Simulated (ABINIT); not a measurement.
KMgH3 (Pm-3m), treated twice.

```
K Mg H
1.0
     4.02500    0.00000    0.00000
     0.00000    4.02500    0.00000
     0.00000    0.00000    4.02500
K Mg H
1 1 3
Direct
  0.00000 0.00000 0.00000
  0.50000 0.50000 0.50000
  0.00000 0.50000 0.50000
  0.50000 0.00000 0.50000
  0.50000 0.50000 0.00000
```

The cell and positions come from the Crystallography Open Database and are kept as given unless a step says otherwise.

The first (ABINIT, G0W0 on LDA, norm-conserving files, 2×2×2 mesh, 37 bands, screening to 87.1 eV, Godby-Needs plasmon pole) moved the gap on the mesh from 2.05 eV to 4.13 eV.

What gap does the second give (ABINIT, QSGW on LDA, norm-conserving files, 2×2×2 mesh, 37 bands, screening to 87.1 eV, Godby-Needs plasmon pole, carried to self-consistency)?

5.16 eV, that is +1.03 eV from the first. Updating levels and orbitals weakens the screening, and without vertex terms the gap overshoots.

The 2×2×2 mesh is coarse for this cell, which bears on the long-range parts of exchange and screening.

This is the ideal cubic cell; many perovskites, halides above all, are cubic only on average, and local tilts or off-centring can widen the gap.

Measured cost of this study's runs, whether or not they are used above (ABINIT, LDA, KMgH3, 5 atoms, cutoff 38 Ha), all on 4 MPI ranks of Arm Neoverse V2, shared host:

| run | k-mesh | bands | screening cutoff | frequencies | runs | wall time |
| --- | --- | --- | --- | --- | --- | --- |
| SCF | 6×6×6 | – | – | – | 1 | 14 s |
| states at fixed density | 2×2×2 | 41 | – | – | 1 | 5 s |
| screening | 2×2×2 | 37 | 3.2 Ha | plasmon pole | 1 | 3.1 s |
| G0W0 self-energy | 2×2×2 | 37 | 3.2 Ha | plasmon pole | 1 | 3.3 s |
| QSGW self-energy, one cycle | 2×2×2 | 37 | 3.2 Ha | plasmon pole | 9 | 5.1 to 5.7 s each |
| screening, one cycle | 2×2×2 | 37 | 3.2 Ha | plasmon pole | 16 | 2.5 to 3.1 s each |

Each time is that of one step. Some steps read the files of earlier runs, which need not all be listed here.

[Paths, hosts, dates, memory and timing lines, banners, echoed tables and standing remarks are left out of the program output.]

[Logs are printed without paths, hosts, clocks, repeated set-up lines and the standing remarks that a program may print on its own settings, such as how far it seeks lower states.]

[Runs of the session that timed out or met a known fault of the program may be left out.]

[Hosts, paths, dates, database ids (printed as entryN), source tags and the programs' standing remarks are cut or masked in the printed files.]

[G0W0 gaps are taken among the corrected bands and points alone; a level outside them can change the order at an edge.]

[Where the unnamed code stands beside ABINIT at settings called matched, ABINIT's density can come from a denser mesh and the files from another edition; pairs whose starting gaps differed by over 0.03 eV were left out, so agreement reads better than it is.]
